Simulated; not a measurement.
# N_F (0) in a 54-atom cell of LiF (Fm-3m), part 2 of 2

Aim: the structure, spin and electronic states of N_F in LiF (Fm-3m) with charge 0. The model is a cell of 54 host atoms with 1 F taken out and 1 N put in.

Plane-wave PAW DFT, PBEsol; relaxation and single points of a defect supercell.

So far: Set-up; Geometry, PBEsol.

**3. Levels and charges at this geometry**

Level of this step: plane-wave PAW DFT, PBEsol; single point of a neutral defect supercell on the structure relaxed with PBEsol; PAW set soft_1.

The relaxed structure is kept and the sampling changed to a 2×2×2 shifted mesh. This run also reports how far each state near the gap is spread, and the spin density at the nuclei.

The sampling is now a 2×2×2 shifted mesh.

q0_M2.point/input.yaml reads:

```yaml
crystal:
  checkpoint: "../q0_M2.relax.run"
  host: checkpoint
basis:
  ecutwfc: 420
  xc_grid: 2
hamiltonian:
  xc: pbesol
  pseudopotentials: { kind: paw, paw: { folder: soft_1 }, xc_functional: pbe }
kpoints:
  mp_grid: { grid: [2, 2, 2], shift: [0.5, 0.5, 0.5] }
magnetization:
  spin_polarized: true
  initial_magnetization: 2
  spin_locking: { lock_magnetization: hard }
scf:
  occupations: { method: fermi_dirac, width: 0.01 }
  max_iter: 60
output:
  forces: true
  eigenvalues: true
  charged_corrections:
    epsilon: 2.09
    static_epsilon: 9.46
    defect_position: [0.5, 0.5, 0.5]
  eigenstates: { localisation: true }
  populations: true
  efg: {}
  band_densities: [{ bands: [v1, v1] }, { bands: [c1, c1] }]
  write_density: true
  write_potential: true
  volumetric_format: npy
checkpoint:
  read: "../q0_M2.relax.run"
  write: "../q0_M2.point.run"
  compress: false
  write_wavefunctions: false
  write_every: 100000
```

Launch:

```console
dft run input.yaml --threads 4 --pin off --max-ram 7536MiB --backend cpu --events-out ev --progress --plain --runs-dir out
```

Numbers of over 12 decimals in the logs are rounded to 6 here.

The program printed:

```text
[...]
crystal.checkpoint: the structure is that of <dir>, a `relax` run, at its step 6: its result, under pbesol at a charge of 0 e; 54 atoms read, 0 with a starting moment; crystal.structure_sha256 for this input is
[...]
Crystal: 54 atoms, lattice volume = 434.138 Å³
Basis set: ecut = 420 eV, 8441 PW (Γ), exchange–correlation on 120×120×120 points (8 copies of the dense FFT grid, shifted against one another)
Bands: 189, of which v1, the nominal top of the filled ones, is band 134 counted from 1 (133 counted from 0)
Symmetry: 1 space group operations
[...]
k-points: 4 of 8 (time reversal used)
[...]
Stability of the state it starts from, as read at its close in the collinear treatment: not read negative (Ritz values of 1 − χ₀K, real part plus size of imaginary part, from 0.33 to 0.56, by its mixing steps under no symmetry); [...]
Starting moments: Σ|m| = 2 μB on 54 of 54 sites; this step starts from the density that it was given
[...]
iter 1 solved again at ethr=9.28e-7 eV; its pass at ethr=3.10e-3 eV (dr2=2.49e-3 eV) is discarded
[...]
SCF iter   9: F=-26748.939190 eV  HF=-26748.939190 eV  |F-HF|=1.56e-9  |Δ(HF+E_count)|=   1.47e-8  Δρ=5.08e-7 (↑4.57e-7 ↓5.08e-7)  dr2=2.11e-9  dr2_m=8.78e-11  M=2.000 μB ∫|m|=2.052 μB  ethr=7.58e-12  ⟨swp⟩=18.4  Hψ=6806  notcnv=0
SCF 1 converged in 9 iterations: F = -26748.939190 eV  dr2 = 2.11e-9
[...]
SCF converged after 9 iterations
[...]
Magnetization: 2.0000 μB (135.0000 up, 133.0000 down)
Absolute magnetization: 2.0510 μB (∫|ρ↑−ρ↓|, with the PAW one-centre terms)
[...]
Per-site moments (μB) at R_I (Å): [(2.0063204836941565e-5, 0.823072), (0.00033168, 0.822362), (0.000243138, 0.821641), [... 51 left out ...]
Free energy (F): -26748.939190 eV
[...]
Internal energy: -26748.939190 eV  (E = F + TS)
E sigma→0 (E₀):  -26748.939190 eV
Fermi energy:    4.635533 (↑ 6.857430, ↓ 4.635533) eV
[...]
--- Forces (eV/Å), atoms counted from 1 ---
  atom   1  Li    -0.00011866     0.00159435    -0.00016297
  atom   2  F      0.00008174     0.00259054     0.00276604
  [... 21 atoms left out ...]
  atom  24  F     -0.00019734    -0.00672876     0.00806646
  [... 3 atoms left out ...]
  atom  28  N      0.00176610    -0.00357781    -0.00248631
  atom  29  Li     0.00054844     0.00219997    -0.00369091
  [... 3 atoms left out ...]
  atom  33  Li     0.00970626    -0.00793011     0.00056966
  [... 1 atom left out ...]
  atom  35  Li     0.00814249    -0.00567046     0.00324197
  [... 4 atoms left out ...]
  atom  40  F      0.00743925    -0.00953883     0.00229569
  [... 3 atoms left out ...]
  atom  44  F      0.00519230     0.00071495    -0.00902086
  atom  45  Li    -0.00848989     0.00901852     0.00235180
  [... 1 atom left out ...]
  atom  47  Li    -0.00879585     0.01109740    -0.00225699
  [... 3 atoms left out ...]
  atom  51  Li    -0.00114570    -0.00362648     0.00621890
  [... 3 atoms left out ...]
  max |Σ_I F_I| component: 4.23e-7 eV/Å
--- PAW observables at the nuclei: V_zz in 10²¹ V/m², potentials from the cell's mean, atoms counted from 1 ---
  [... 46 lines on atoms farther from the defect left out ...]
  atom  24  F  V_zz =    +0.480126   η = 0.7649   by run symmetry: allowed
            electrostatic potential = -734.735614 V   contact ρ = 3115.087097 e/Å³   contact ρ_s (e/Å³): all electrons +0.107235, valence +0.147456
  [... 6 lines on atoms farther from the defect left out ...]
  atom  28  N  V_zz =   -15.802402   η = 0.0010   by run symmetry: allowed
[...]
atom  29  Li V_zz =    -0.067567   η = 0.2635   by run symmetry: allowed
[...]
atom  33  Li V_zz =    -0.072900   η = 0.2340   by run symmetry: allowed
[...]
atom  35  Li V_zz =    -0.072302   η = 0.2322   by run symmetry: allowed
[...]
atom  40  F  V_zz =    +0.487364   η = 0.7045   by run symmetry: allowed
[...]
atom  44  F  V_zz =    +0.480780   η = 0.7725   by run symmetry: allowed
[...]
atom  45  Li V_zz =    -0.073177   η = 0.2300   by run symmetry: allowed
[...]
atom  47  Li V_zz =    -0.073179   η = 0.2315   by run symmetry: allowed
[...]
atom  51  Li V_zz =    -0.067980   η = 0.2622   by run symmetry: allowed
[...]
--- Band table (eV; the first three rows and the last of 8) ---
[...]
[... further k-points left out ...]
--- Löwdin populations: 54 sites ---
  site symbol       q [e]    m [muB]
     0     Li      2.2203     0.0001
     1      F      7.7192     0.0004
  [... 21 atoms left out ...]
    23      F      7.7103     0.0165
  [... 3 atoms left out ...]
    27      N      5.7128     1.8592
    28     Li      2.2337     0.0020
  [... 3 atoms left out ...]
    32     Li      2.2342     0.0016
  [... 1 atom left out ...]
    34     Li      2.2341     0.0017
  [... 4 atoms left out ...]
    39      F      7.7102     0.0166
  [... 3 atoms left out ...]
    43      F      7.7103     0.0165
    44     Li      2.2342     0.0016
  [... 1 atom left out ...]
    46     Li      2.2342     0.0016
  [... 3 atoms left out ...]
    50     Li      2.2337     0.0020
  [... 3 atoms left out ...]
  spilling = 0.005979 (of n_electrons = 268.000000)
--- Band densities, each state counted as filled ---
  window                                       electrons  max residual (eV)  cut levels
  bands: [v1, v1]                    1.000000 + 1.000000             3.7e-4           0
  bands: [c1, c1]                    1.000000 + 1.000000             2.1e-4           0
```

It took 92 s on 4 threads of Arm Neoverse V1, shared host; peak memory 1.9 GiB.

Under PBEsol at a 2×2×2 shifted mesh the largest force component on this structure is 0.01 eV/Å.

From eigenstates.tsv, first k-point; energies on the run's zero. The participation number counts the atoms that a state is spread over, of 54; bands count from 0.

```
spin  band  energy (eV)  occupation  participation  largest share on  share
down   127        0.850        1.00           22.0               F24   0.07
down   128        0.873        1.00           20.6               F32   0.08
down   129        0.873        1.00           20.3               F54   0.07
down   130        0.945        1.00           27.0               F48   0.05
down   131        0.946        1.00           26.9               F52   0.05
down   132        4.262        1.00            1.9               N28   0.73
down   133        5.088        0.00            1.9               N28   0.73
down   134        5.092        0.00            1.9               N28   0.73
down   135       10.406        0.00           52.1               Li1   0.03
down   136       11.415        0.00           52.8                F2   0.02
down   137       11.700        0.00           51.6                F2   0.02
  up   129        0.861        1.00           19.0               F40   0.09
  up   130        0.933        1.00           25.4               F48   0.05
  up   131        0.934        1.00           25.4               F52   0.06
  up   132        2.323        1.00            2.1               N28   0.68
  up   133        2.326        1.00            2.1               N28   0.68
  up   134        3.311        1.00            1.8               N28   0.74
  up   135       10.385        0.00           52.6               Li1   0.02
  up   136       11.395        0.00           53.1                F2   0.02
  up   137       11.687        0.00           51.9              Li27   0.02
  up   138       11.826        0.00           49.2               F44   0.03
  up   139       11.828        0.00           49.3               F40   0.03
```

Under PBEsol at the first k-point of a 2×2×2 shifted mesh, the highest filled state is spin down, spread over 2 of 54 atoms, and the lowest empty one, 0.83 eV above it, is spin down, spread over 2 of 54 atoms.

Löwdin populations of the atoms near the centre, and their excess over far atoms of the same element, which can also hold differences between inequivalent host sites (the log counts sites from 0):

```
atom  distance from the centre (Å)  electrons  excess
 N28                          0.00      5.713       -
Li47                          2.07      2.234   0.014
Li45                          2.07      2.234   0.013
Li35                          2.07      2.234   0.013
Li51                          2.07      2.234   0.013
Li33                          2.07      2.234   0.013
Li29                          2.07      2.234   0.013
 F40                          2.82      7.710  -0.009
```

The largest moments in the atoms' spheres: N28 1.35, F40 0.02, F44 0.02, F32 0.02, F24 0.02, F16 0.02 μB.

Contact couplings A = (2/3) μ0 ge μB gN μN ρs / (2S h), for each element's most abundant magnetic isotope:

```
atom  isotope  distance from the centre (Å)  contact spin density (e/Å³)  A (MHz)
 F40      19F                          2.82                        0.108     33.7
 F44      19F                          2.82                        0.108     33.5
 F16      19F                          2.83                        0.107     33.5
 F32      19F                          2.82                        0.107     33.4
 F24      19F                          2.82                        0.107     33.4
 F12      19F                          2.82                        0.107     33.4
Li51      7Li                          2.07                       0.0516      6.6
Li29      7Li                          2.07                       0.0514      6.6
Li45      7Li                          2.07                       0.0485      6.2
Li35      7Li                          2.07                       0.0485      6.2
```

Spin density in the ac plane at fractional y = 0.500, through the centre, with atoms of F and N within 0.45 Å of it.

Ten even steps from '0' (0.0 e/Å³) to '9' (1.1 e/Å³), each cell a mean:
```
000000000000000000000000
000000000000000000000000
000000000000000000000000
000000000000000000000000
000000000000000000000000
000000000000000000000000
000000000000000000000000
000000000000000000000000
000000000010000000000000
000000000132000000000000
000000000169300000000000
000000000038630000000000
000000000002793000000000
000000000000363100000000
000000000000011000000000
000000000000000000000000
000000000000000000000000
000000000000000000000000
000000000000000000000000
000000000000000000000000
000000000000000000000000
000000000000000000000000
000000000000000000000000
000000000000000000000000
```
Columns run along a (8.5 Å), rows up along c (8.5 Å). Atoms in or near the plane, at fractional coordinates: F at (0.16, 0.17), F at (0.16, 0.50), F at (0.17, 0.83), F at (0.50, 0.16), N at (0.50, 0.50), F at (0.50, 0.84), F at (0.83, 0.17), F at (0.84, 0.50), F at (0.83, 0.83).

Electrostatic potential energy in the ac plane at fractional y = 0.500, through the centre, with atoms of F and N within 0.45 Å of it. With pseudopotentials it is smooth inside the atoms' cores, unlike the true potential.

Ten even steps from '0' (-40 eV) to '9' (8 eV), each cell a mean:
```
999999999999999999999999
998789999976899999768999
994137999941269999412799
995003899950028999500289
998301799983016999830169
999854799999658999985489
999999999999999999999999
999999999999999999999999
999999999999999999999999
997799999976899999868999
983138999831279999512699
994004999940028999600289
997202899982016999930169
999744899998437999985479
999999999999999999999999
999999999999999999999999
999999999999999999999999
998789999987999999768999
994138999942489999413799
994003899940039999500389
998201799972017999830179
999844899997438999985489
999999999999989999999999
999999999999999999999999
```
Columns run along a (8.5 Å; values clipped at the 3rd and 97th percentile), rows up along c (8.5 Å). Atoms in or near the plane, at fractional coordinates: F at (0.16, 0.17), F at (0.16, 0.50), F at (0.17, 0.83), F at (0.50, 0.16), N at (0.50, 0.50), F at (0.50, 0.84), F at (0.83, 0.17), F at (0.84, 0.50), F at (0.83, 0.83).

Valence density in the ac plane at fractional y = 0.500, through the centre, with atoms of F and N within 0.45 Å of it. It is the smooth field of the valence electrons, not physical close to the nuclei.

Ten even steps from '_' (0 e/Å³) to '@' (11 e/Å³), each cell a mean:
```
________________________________________________
______..____________....______________..________
____::==--__________::++==..________::++==..____
____::##@@--________..##@@==________..##@@--____
______--%%++..________--**++..________--##++..__
________::::____________....____________....____
________________________________________________
________________________________________________
________________________________________________
______..______________________________..________
____::++--__________..::::__________..++==..____
____::%%@@::________..::--::________..##@@==____
____..==%%==__________::::::__________--##++..__
________::::____________....____________..::..__
________________________________________________
________________________________________________
________________________________________________
______..______________________________..________
____::==--__________::==::__________::++--______
____::%%@@--________::%%@@--________::%%@@--____
______==%%==..________==%%++__________--##==..__
________::::__________..::::____________::::____
________________________________________________
________________________________________________
```
Columns run along a (8.5 Å), rows up along c (8.5 Å). Atoms in or near the plane, at fractional coordinates: F at (0.16, 0.17), F at (0.16, 0.50), F at (0.17, 0.83), F at (0.50, 0.16), N at (0.50, 0.50), F at (0.50, 0.84), F at (0.83, 0.17), F at (0.84, 0.50), F at (0.83, 0.83).

From the caveats of place-levels on the PBEsol run of this state at a 2×2×2 shifted mesh, each cut to its opening words:

- charge 0 (2 μB): its alignment with the host at atomic sites is doubtful: the cell is too small to show whether the defect's potential has decayed: take a larger one

**4. What came out**

| Quantity | Value |
| --- | --- |
| charge | 0 |
| total moment | 2.00 μB, locked in the input |
| energy gained in the first finished relaxation of this state as set up | 0.47 eV, from the randomly displaced start |
| largest displacement from the ideal sites | 0.10 Å |
| neighbours of N28 | Li 2.07, Li 2.07, Li 2.07, Li 2.07, Li 2.07, Li 2.07 Å |
| move of N28 off its site | 0.00 Å |
| highest filled state at the first k-point | spin down, spread over 2 of 54 atoms |
| lowest empty state at the first k-point | 0.83 eV above it, spin down, spread over 2 of 54 atoms |
| largest moment in an atom's sphere | 1.35 μB on N28 |
| largest contact hyperfine coupling | 34 MHz (19F, F40) |

At charge 0 the cell relaxes by 0.47 eV from its start (a figure that depends in part on that start) in its first finished relaxation; after the last one (PBEsol) atoms stand up to 0.10 Å from the ideal sites; at the first k-point the highest filled state is spread over 2 of 54 atoms and the lowest empty one lies 0.83 eV above it. place-levels (PBEsol) holds charge 0 at 2 μB (lowest) and 0 μB (1.19 eV over the lowest), and puts (+1/0) at 2.54 eV and (0/−1) at 4.54 eV above the valence top, with a gap of 9.06 eV. The energy fell by 0.468 eV from the randomly displaced start; against the sites as typed, Li45 ends farthest off, by 0.10 Å, once the mean shift is taken out. Keep in mind: the images are only 8.5 Å apart; PBEsol makes the gap too small and tends to spread out bound carriers.

[Logs are printed without paths, hosts, clocks, repeated set-up lines and the standing remarks that a program may print on its own settings, such as how far it seeks lower states.]

[Hosts, paths, dates, database ids (printed as entryN), source tags and the programs' standing remarks are cut or masked in the printed files.]

[A defect's name tells the site on which it was built; relaxed atoms can leave that site.]

[For some hosts the program warned that the k-mesh of the response run may be too coarse for force constants and the static dielectric constant; such warnings are not shown here.]
